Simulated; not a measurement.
## Ge3N4 (P6_3/m): G0W0 under other settings

Aim: change settings of a G0W0 run on Ge3N4 (P6_3/m) and see what moves.

Program: an electronic-structure code. Level of theory: G0W0 on PBE, plane waves, PAW. Results are calculated unless marked as measured.

### Step 1. Starting point

It takes space group P6_3/m (No. 176, hexagonal). Conventional cell: a = 8.051 Å, b = 8.051 Å, c = 3.084 Å, α = 90.00°, β = 90.00°, γ = 120.00°. Ge has 4 N at 1.83 to 1.85 Å nearest. Nearest to N lie 3 Ge at 1.83 Å. Nearest to N lie 3 Ge at 1.84 to 1.85 Å. Farther neighbours and most contacts between anions are not listed.

Coordinates:

```cif
data_structure
_symmetry_space_group_name_H-M 'P6_3/m'
_symmetry_Int_Tables_number 176
_cell_length_a 8.0509
_cell_length_b 8.0509
_cell_length_c 3.0835
_cell_angle_alpha 90.000
_cell_angle_beta 90.000
_cell_angle_gamma 120.000
_cell_volume 173.09
loop_
_atom_site_label
_atom_site_type_symbol
_atom_site_symmetry_multiplicity
_atom_site_Wyckoff_symbol
_atom_site_fract_x
_atom_site_fract_y
_atom_site_fract_z
_atom_site_occupancy
Ge1 Ge 6 h 0.82915 0.23548 0.75000 1
N1 N 2 c 0.66667 0.33333 0.75000 1
N2 N 6 h 0.66963 0.97272 0.75000 1
```

The cell and positions are those that the Materials Project relaxed with its own functionals (PBE, PBE+U or r2SCAN), kept fixed. The default PAW set here is soft_2. Its files were made with PBE.

### Step 2. The base run: 3×3×4 mesh, 369 empty bands, screening to 96 eV

Now the one-shot GW correction: screening in the RPA, then the self-energy of the levels asked for.

Input file input.yaml:

```yaml
crystal:
  lattice:
    - [8.0509314886, 0.0, 0.0]
    - [-4.0254657443, 6.9723111933, 0.0]
    - [0.0, 0.0, 3.08352139]
  atoms:
    - { symbol: Ge, position: [0.8291483, 0.2354845, 0.75] }
    - { symbol: Ge, position: [0.5936638, 0.8291483, 0.25] }
    - { symbol: Ge, position: [0.2354845, 0.4063362, 0.25] }
    - { symbol: Ge, position: [0.7645155, 0.5936638, 0.75] }
    - { symbol: Ge, position: [0.4063362, 0.1708517, 0.75] }
    - { symbol: Ge, position: [0.1708517, 0.7645155, 0.25] }
    - { symbol: "N", position: [0.66666667, 0.33333333, 0.75] }
    - { symbol: "N", position: [0.33333333, 0.66666667, 0.25] }
    - { symbol: "N", position: [0.6696316, 0.97271698, 0.75] }
    - { symbol: "N", position: [0.69691462, 0.6696316, 0.25] }
    - { symbol: "N", position: [0.97271698, 0.30308538, 0.25] }
    - { symbol: "N", position: [0.02728302, 0.69691462, 0.75] }
    - { symbol: "N", position: [0.3303684, 0.02728302, 0.25] }
    - { symbol: "N", position: [0.30308538, 0.3303684, 0.75] }
kpoints:
  mp_grid: { grid: [3, 3, 4] }
hamiltonian:
  xc: pbe
scf:
  occupations: { method: fixed }
gw:
  n_empty_bands: 369
  ecut_chi: 96
  qp_bands: [v4, c4]
  qp_kpoints: band_edges
  screening: { model: contour_deformation }
```

Started as:

```bash
> dft run input.yaml --threads 2 --pin off --max-ram 92160MiB --backend cuda --events-out ev --progress --plain --runs-dir out --devices 1 --max-vram 13GiB  # rebuilt from the run's record
```

Numbers of over 12 decimals in the logs are rounded to 6 here.

Log:

```text
GPUs: using 1 of 1 available (devices: 1).
Engine: dft, x86_64-unknown-linux-gnu
Pseudopotentials: kind: paw
Pseudopotential: Ge, paw, valence charge 14, recommended cutoff 420 eV (normal), Ge.paw
Pseudopotential: N, paw, valence charge 5, recommended cutoff 420 eV (normal), N.paw
Functional definition: PBE
  parameter kappa = 0.804
  parameter beta = 0.066725
  exchange = pbe_x(kappa = kappa, mu = beta*pi^2/3)
  correlation = pbe_c(beta = beta)
device memory: the entry about to start is reckoned to put 2.8 GiB on a device that reports 55.5 GiB free (of which the cap on the GPU budget leaves the run 13.0 GiB)
GPU FFT provider: cuFFT
GPU libraries: cuBLAS 13.8.2, cuFFT 12.4.0, cuSOLVER 12.3.4
Crystal: 14 atoms, lattice volume = 173.089 Å³
Basis set: ecut = 420 eV, 3377 PW (Γ)
Bands: 76, of which v1, the nominal top of the filled ones, is band 62 counted from 1 (61 counted from 0)
Symmetry: 12 space group operations
Space group: P63/m (ITA 176), of the structure as read, at distance tolerance 5.6e-5 Å
k-points: 9 of 36
Non-local potential: Ge, projectors of the file, l = 0: 2, l = 1: 2, l = 2: 3, l = 3: 1
Non-local potential: N, projectors of the file, l = 0: 2, l = 1: 2, l = 2: 1
PAW form: soft (Blöchl's): semilocal exchange-correlation on the pseudo side does not see the compensation charge
PAW one-centre angular grid: Ge, 590 points (default); XC on 64 Gauss nodes
PAW one-centre angular grid: N, 110 points (default); XC on 64 Gauss nodes
Initial density: superposition of atomic densities (neutral atoms: chi_scale 0, normalization atom), corrected by the library's trained network
Initial wavefunctions: pseudopotential atomic-orbital guess
GPU buffer pool allocated for 69984 grid points (all kernels)
GPU transforms: local potential and band sums: pruned to the plane-wave sphere, on 54×54×24
Functional: x = pbe(κ = 0.804, μ = 0.219515), c = pbe(β = 0.066725)
SCF iter   1: F=—  HF=-28841.838718 eV  |F-HF|=—  |Δ(HF+E_count)|=         —  Δρ=2.52e-3  dr2=1.18e-2  ethr=1.77e-3  ⟨swp⟩=5.0  Hψ=2261  notcnv=0  defer=99
preconditioner: auto → Resta (q_TF=auto, 2.581 Å⁻¹)  ε∞=3.1  [insulator: Δε(μ)=2.202 eV  Ē_g=21.468 eV  n_scr=56 (ndim 8)  ℏωp=31.4 eV  f_vac=0.076  ε∞_Penn≈3.1]
SCF iter   2: F=—  HF=-28841.831487 eV  |F-HF|=—  |Δ(HF+E_count)|=   7.23e-3  Δρ=1.13e-3  dr2=2.03e-3  ethr=9.54e-6  ⟨swp⟩=2.0  Hψ=1373  notcnv=0  defer=103
SCF iter   3: F=—  HF=-28841.831841 eV  |F-HF|=—  |Δ(HF+E_count)|=   3.54e-4  Δρ=4.36e-4  dr2=3.83e-4  ethr=1.63e-6  ⟨swp⟩=2.0  Hψ=1186  notcnv=0  defer=103
SCF iter   4: F=—  HF=-28841.831898 eV  |F-HF|=—  |Δ(HF+E_count)|=   5.68e-5  Δρ=1.46e-4  dr2=6.39e-5  ethr=3.09e-7  ⟨swp⟩=2.0  Hψ=1158  notcnv=0  defer=95
[...]
E_xc         = -931.954493
  E_vxc        = -997.471052  (∫ρ·V_xc dr)
  E_paw        = -13169.250480  (= ΣΔE_a)
  E_vpaw       = -2081.423246  (= ΣTr[D̂ρ^β])
  E_aug_tail   = 0.002219  (compensation charges beyond the density's cutoff)
  E_ewald      = -9820.188934
  E_smearing   = -0.000000  (= −TS)
  E_closure    = 0.000000  (closes the sum)
  Σ components = -28841.831923   (vs F -28841.831923, Δ=0.00e0)
--- Band table (eV; the first three rows and the last of 9) ---
  k-point 0: bands = [... 58 lower, 8.0253, 8.4371, 8.6549, 8.8814, 11.0421, 12.3862, 12.3862, 12.5878, ... 10 higher]
  k-point 1: bands = [... 58 lower, 7.7475, 7.9019, 7.9019, 8.7319, 13.1145, 13.5378, 13.5378, 14.9111, ... 10 higher]
  k-point 2: bands = [... 58 lower, 7.6779, 7.6779, 7.6779, 7.6779, 13.2576, 13.2576, 13.2576, 13.2576, ... 10 higher]
  k-point 8: bands = [... 58 lower, 7.8569, 7.8569, 7.9245, 7.9245, 12.9077, 12.9077, 13.9287, 13.9287, ... 10 higher]
--- G₀W₀: contour deformation, 6 samples at zero and on the imaginary axis and 1 off it, 36 q-points, 369 empty bands' worth ---
  eigenvalues of the whole cell's RPA ε∞ on this k-mesh (on a slab, of 1 + 4πα/V) = 4.8894, 4.8894, 5.5206; static W/v taken at q = 0 is 0.189690
  bands read: the sum over 431 bands ends inside a degenerate multiplet in 4 slots, whose members it reads at an even weight; the widest, k=2: bands 431 to 434 (counted from 1) at 1/4 each
  gw.qp_kpoints: band_edges: 8 of 9 stored k-points solved, in 1 pass; an edge of the gap read off the rows below is read off those points alone
    valence top: of the k-points left out ik 7 came nearest to being solved in a further pass, in band 62 (counted from 1, as in the quasiparticle table): it holds the edge there only if its correction is more favourable than any solved in that band by at least 0.673 eV; those differ by 0.187 eV
    conduction bottom: of the k-points left out ik 7 came nearest to being solved in a further pass, in band 63 (counted from 1, as in the quasiparticle table): it holds the edge there only if its correction is more favourable than any solved in that band by at least 2.014 eV; those differ by 0.468 eV
    ik  band        ε_KS         Σx   Σc(E_QP)       V_xc       Z   E_QP_lin       E_QP  E_QP is
     0    59      8.0253   -22.3769     3.3410   -18.5388  0.7756     7.5254     7.5282  root
     0    60      8.4371   -21.9492     3.7354   -17.7010  0.7672     7.9212     7.9244  root
     0    61      8.6549   -22.3035     3.6959   -18.1167  0.7679     8.1610     8.1639  root
     0    62      8.8814   -22.5094     3.7904   -18.2448  0.7670     8.4045     8.4072  root
     0    63     11.0421   -12.8493    -3.7889   -17.6456  0.8080    12.0576    12.0496  root
     0    64     12.3862   -11.1136    -4.2509   -16.3547  0.8095    13.3859    13.3763  root
     0    65     12.3862   -11.1136    -4.2509   -16.3547  0.8095    13.3859    13.3763  root
     0    66     12.5878    -9.5351    -4.3201   -14.6742  0.8177    13.4134    13.4068  root
[...]
8    63     12.9077   -10.9436    -4.2734   -16.1671  0.8132    13.8664    13.8578  root
     8    64     12.9077   -10.9436    -4.2734   -16.1671  0.8132    13.8664    13.8578  root
     8    65     13.9287   -10.8353    -4.3445   -16.2002  0.8068    14.9606    14.9492  root
     8    66     13.9287   -10.8353    -4.3445   -16.2002  0.8068    14.9606    14.9492  root
[key lines of the parts left out:]
SCF converged after 8 iterations
Free energy (F): -28841.831923 eV
Fermi energy:    8.881377 eV
```

It took 18 s on 1 × NVIDIA H100 80GB HBM3 (shared by 6 runs) with 2 threads of AMD EPYC 7R13 (Zen 3), shared host; peak memory 1.5 GiB.

Reading the cycles: dr2 is the Hartree energy of the density residual (eV), the measure of convergence; HF is the Harris–Foulkes estimate of the energy, which meets the free energy F at convergence.

Numbers from this step:

* bands summed: 431
* RPA ε∞ on this mesh (eigenvalues): 4.889, 4.889, 5.521
* plane waves in the screening matrix: 377
* q-points in the mesh: 36
* G0W0 gap on the mesh: 3.642 eV
* k of the valence top: 0, 0, 0
* k of the conduction bottom: 0, 0, 0
* starting gap on the mesh: 2.161 eV
* Z at the valence top: 0.7670
* Z at the conduction bottom: 0.8080
* least direct G0W0 gap on the computed points: 3.642 eV

The gap on the mesh goes from 2.16 eV to 3.64 eV, a correction of +1.48 eV. Between the two edge states, bare exchange in place of the xc potential would open the gap by 9.06 eV, and correlation takes back 7.58 eV.

### Step 3. Variant: coarser q mesh

input.yaml: that of step 2 with these lines changed.

```diff
@@ -27,4 +27,4 @@
 gw:
-  n_empty_bands: 369
-  ecut_chi: 96
+  n_empty_bands: 393
+  ecut_chi: 100
   qp_bands: [v4, c4]
@@ -32 +32,2 @@
   screening: { model: contour_deformation }
+  q_mesh: [1, 1, 2]
```

Log:

```text
GPUs: using 1 of 1 available (devices: 1).
[...]
GPU FFT provider: cuFFT
GPU libraries: cuBLAS 13.8.2, cuFFT 12.4.0, cuSOLVER 12.3.4
Crystal: 14 atoms, lattice volume = 173.089 Å³
Basis set: ecut = 420 eV, 3377 PW (Γ)
Bands: 76, of which v1, the nominal top of the filled ones, is band 62 counted from 1 (61 counted from 0)
Symmetry: 12 space group operations
[...]
k-points: 9 of 36
[...]
GPU buffer pool allocated for 69984 grid points (all kernels)
[...]
SCF iter   1: F=—  HF=-28841.838718 eV  |F-HF|=—  |Δ(HF+E_count)|=         —  Δρ=2.52e-3  dr2=1.18e-2  ethr=1.77e-3  ⟨swp⟩=5.0  Hψ=2261  notcnv=0  defer=99
[...]
SCF iter   8: F=-28841.831923 eV  HF=-28841.831923 eV  |F-HF|=7.08e-8  |Δ(HF+E_count)|=   6.06e-7  Δρ=3.17e-6  dr2=1.90e-8  ethr=8.06e-11  ⟨swp⟩=10.2  Hψ=2469  notcnv=0
SCF 1 converged in 8 iterations: F = -28841.831923 eV  dr2 = 1.90e-8
[...]
NSCF: frozen V_eff on 9 k-points
[...]
G₀W₀ screening: q 1/2
[... further progress lines ...]
[...]
SCF converged after 8 iterations
Free energy (F): -28841.831923 eV
[...]
Internal energy: -28841.831923 eV  (E = F + TS)
E sigma→0 (E₀):  -28841.831923 eV
Fermi energy:    8.881377 eV
[...]
--- Band table (eV; the first three rows and the last of 9) ---
  k-point 0: bands = [... 58 lower, 8.0253, 8.4371, 8.6549, 8.8814, 11.0421, 12.3862, 12.3862, 12.5878, ... 10 higher]
  k-point 1: bands = [... 58 lower, 7.7475, 7.9019, 7.9019, 8.7319, 13.1145, 13.5378, 13.5378, 14.9111, ... 10 higher]
  k-point 2: bands = [... 58 lower, 7.6779, 7.6779, 7.6779, 7.6779, 13.2576, 13.2576, 13.2576, 13.2576, ... 10 higher]
  k-point 8: bands = [... 58 lower, 7.8569, 7.8569, 7.9245, 7.9245, 12.9077, 12.9077, 13.9287, 13.9287, ... 10 higher]
[...]
0    59      8.0253   -22.7744     3.6767   -18.5388  0.7664     7.4620     7.4663  root
     0    60      8.4371   -22.2090     3.9507   -17.7010  0.7598     7.8755     7.8799  root
     0    61      8.6549   -22.9812     4.2419   -18.1167  0.7578     8.0265     8.0323  root
     0    62      8.8814   -23.1843     4.3318   -18.2448  0.7570     8.2681     8.2736  root
     0    63     11.0421   -12.0448    -4.5529   -17.6456  0.7912    12.1042    12.0901  root
     0    64     12.3862   -10.5070    -4.8338   -16.3547  0.7939    13.4144    13.4001  root
     0    65     12.3862   -10.5070    -4.8338   -16.3547  0.7939    13.4144    13.4001  root
     0    66     12.5878    -8.8753    -4.9184   -14.6742  0.8015    13.4789    13.4682  root
[...]
8    63     12.9077   -10.6342    -4.6351   -16.1671  0.8007    13.8158    13.8055  root
     8    64     12.9077   -10.6342    -4.6351   -16.1671  0.8007    13.8158    13.8055  root
     8    65     13.9287   -10.6346    -4.6096   -16.2002  0.7968    14.8970    14.8847  root
     8    66     13.9287   -10.6346    -4.6096   -16.2002  0.7968    14.8970    14.8847  root
```

Run time: 13 s. Hardware: 1 × NVIDIA H100 80GB HBM3 (shared by 6 runs) with 2 threads; peak memory 1.5 GiB; 17 s of CPU time.

Against the base:

```tsv
setting	base	variant
empty bands	369	393
screening cutoff (eV)	96	100
q mesh	-	[1, 1, 2]
```

```tsv
quantity	variant	base
starting gap on the mesh	2.161	2.161
G0W0 gap on the mesh	3.816	3.642
least direct G0W0 gap on the computed points	3.816	3.642
Z at the valence top	0.757	0.767
Z at the conduction bottom	0.791	0.808
```

### Step 4. Variant: wider window of levels

input.yaml: that of step 3 with these lines changed.

```diff
@@ -29,5 +29,4 @@
   ecut_chi: 100
-  qp_bands: [v4, c4]
-  qp_kpoints: band_edges
+  qp_bands: [v8, c6]
+  qp_kpoints: [[0, 0, 0]]
   screening: { model: contour_deformation }
-  q_mesh: [1, 1, 2]
```

Log:

```text
GPUs: using 1 of 1 available (devices: 1).
[...]
GPU FFT provider: cuFFT
GPU libraries: cuBLAS 13.8.2, cuFFT 12.4.0, cuSOLVER 12.3.4
Crystal: 14 atoms, lattice volume = 173.089 Å³
Basis set: ecut = 420 eV, 3377 PW (Γ)
Bands: 76, of which v1, the nominal top of the filled ones, is band 62 counted from 1 (61 counted from 0)
Symmetry: 12 space group operations
[...]
k-points: 9 of 36
[...]
GPU buffer pool allocated for 69984 grid points (all kernels)
[...]
SCF iter   1: F=—  HF=-28841.838718 eV  |F-HF|=—  |Δ(HF+E_count)|=         —  Δρ=2.52e-3  dr2=1.18e-2  ethr=1.77e-3  ⟨swp⟩=5.0  Hψ=2261  notcnv=0  defer=99
[...]
SCF iter   8: F=-28841.831923 eV  HF=-28841.831923 eV  |F-HF|=7.08e-8  |Δ(HF+E_count)|=   6.06e-7  Δρ=3.17e-6  dr2=1.90e-8  ethr=8.06e-11  ⟨swp⟩=10.2  Hψ=2469  notcnv=0
SCF 1 converged in 8 iterations: F = -28841.831923 eV  dr2 = 1.90e-8
[...]
G₀W₀ screening: q 1/9
[... further progress lines ...]
[...]
SCF converged after 8 iterations
Free energy (F): -28841.831923 eV
[...]
Internal energy: -28841.831923 eV  (E = F + TS)
E sigma→0 (E₀):  -28841.831923 eV
Fermi energy:    8.881377 eV
[...]
--- Band table (eV; the first three rows and the last of 9) ---
  k-point 0: bands = [... 58 lower, 8.0253, 8.4371, 8.6549, 8.8814, 11.0421, 12.3862, 12.3862, 12.5878, ... 10 higher]
  k-point 1: bands = [... 58 lower, 7.7475, 7.9019, 7.9019, 8.7319, 13.1145, 13.5378, 13.5378, 14.9111, ... 10 higher]
  k-point 2: bands = [... 58 lower, 7.6779, 7.6779, 7.6779, 7.6779, 13.2576, 13.2576, 13.2576, 13.2576, ... 10 higher]
  k-point 8: bands = [... 58 lower, 7.8569, 7.8569, 7.9245, 7.9245, 12.9077, 12.9077, 13.9287, 13.9287, ... 10 higher]
[...]
0    55      6.5150   -22.6526     3.3540   -18.6975  0.7759     5.9094     5.9139  root
     0    56      7.9660   -21.9540     3.4299   -17.9568  0.7734     7.3950     7.3987  root
     0    57      7.9660   -21.9540     3.4299   -17.9568  0.7734     7.3950     7.3987  root
     0    58      8.0253   -22.3769     3.3173   -18.5388  0.7753     7.5015     7.5045  root
     0    59      8.0253   -22.3769     3.3173   -18.5388  0.7753     7.5015     7.5045  root
     0    60      8.4371   -21.9492     3.7118   -17.7010  0.7669     7.8973     7.9007  root
     0    61      8.6549   -22.3035     3.6719   -18.1167  0.7675     8.1366     8.1399  root
     0    62      8.8814   -22.5094     3.7657   -18.2448  0.7667     8.3795     8.3825  root
     0    63     11.0421   -12.8493    -3.8100   -17.6456  0.8076    12.0361    12.0285  root
     0    64     12.3862   -11.1136    -4.2722   -16.3547  0.8092    13.3641    13.3551  root
     0    65     12.3862   -11.1136    -4.2722   -16.3547  0.8092    13.3641    13.3551  root
     0    66     12.5878    -9.5351    -4.3379   -14.6742  0.8176    13.3952    13.3889  root
     0    67     12.8393   -10.1619    -4.3126   -15.3486  0.8116    13.7212    13.7134  root
     0    68     12.8393   -10.1619    -4.3126   -15.3486  0.8116    13.7212    13.7134  root
```

It took 21 s on 1 × NVIDIA H100 80GB HBM3 (shared by 6 runs) with 2 threads; peak memory 1.5 GiB.

Absolute levels on the run's own zero. QP, by row:

```tsv
k index	band	KS (eV)	Sigma_x (eV)	Sigma_c (eV)	Vxc (eV)	Z	QP linearised (eV)	QP (eV)	source	doubts
0	55	6.515	-22.65	3.354	-18.7	0.7759	5.909	5.914	root	
0	56	7.966	-21.95	3.43	-17.96	0.7734	7.395	7.399	root	
0	57	7.966	-21.95	3.43	-17.96	0.7734	7.395	7.399	root	
0	58	8.025	-22.38	3.317	-18.54	0.7753	7.502	7.505	root	
0	59	8.025	-22.38	3.317	-18.54	0.7753	7.502	7.505	root	
0	60	8.437	-21.95	3.712	-17.7	0.7669	7.897	7.901	root	
0	61	8.655	-22.3	3.672	-18.12	0.7675	8.137	8.14	root	
0	62	8.881	-22.51	3.766	-18.24	0.7667	8.38	8.383	root	
0	63	11.04	-12.85	-3.81	-17.65	0.8076	12.04	12.03	root	
0	64	12.39	-11.11	-4.272	-16.35	0.8092	13.36	13.36	root	
0	65	12.39	-11.11	-4.272	-16.35	0.8092	13.36	13.36	root	
0	66	12.59	-9.535	-4.338	-14.67	0.8176	13.4	13.39	root	
0	67	12.84	-10.16	-4.313	-15.35	0.8116	13.72	13.71	root	
0	68	12.84	-10.16	-4.313	-15.35	0.8116	13.72	13.71	root
```

Against the base:

```tsv
setting	base	variant
empty bands	369	393
screening cutoff (eV)	96	100
levels asked	v4 to c4	v8 to c6
points asked	band edges	[[0, 0, 0]]
```

### Step 5. What came out

```yaml
base: 3.64 eV, 18 s
coarser_q_mesh: 3.82 eV, 13 s
wider_window_of_levels: direct gap at the listed points 3.65 eV, 21 s
```

In words: Coarser q mesh: the gap moves by +0.17 eV; such settings are too crude to quote. The variant differs from the base in empty bands, screening cutoff and q mesh together, so the change can't be laid to one of them. Wider window of levels: only the listed points were computed; the least direct gap there is 3.65 eV, with empty bands, screening cutoff, levels asked and points asked changed against the base. All runs here use a coarse mesh and modest cutoffs; they test settings and are not final values. The 3×3×4 mesh is coarse for this cell (its supercell is 12 Å along the shortest edge). The RPA ε∞ on it, from the PBE start, is 4.89 and 5.52; such meshes misread the long-range screening, most where the gap is narrow. The many-body steps are scalar-relativistic: spin-orbit coupling is not in them.

[Paths, hosts, dates, memory and timing lines, banners, echoed tables and standing remarks are left out of the program output.]

[Logs are printed without paths, hosts, clocks, repeated set-up lines and the standing remarks that a program may print on its own settings, such as how far it seeks lower states.]

[Runs of the session that timed out or met a known fault of the program may be left out.]

[Cells called generated may have been cut or substituted from an entry of the Crystallography Open Database or the Materials Project.]

[Hosts, paths, dates, database ids (printed as entryN), source tags and the programs' standing remarks are cut or masked in the printed files.]
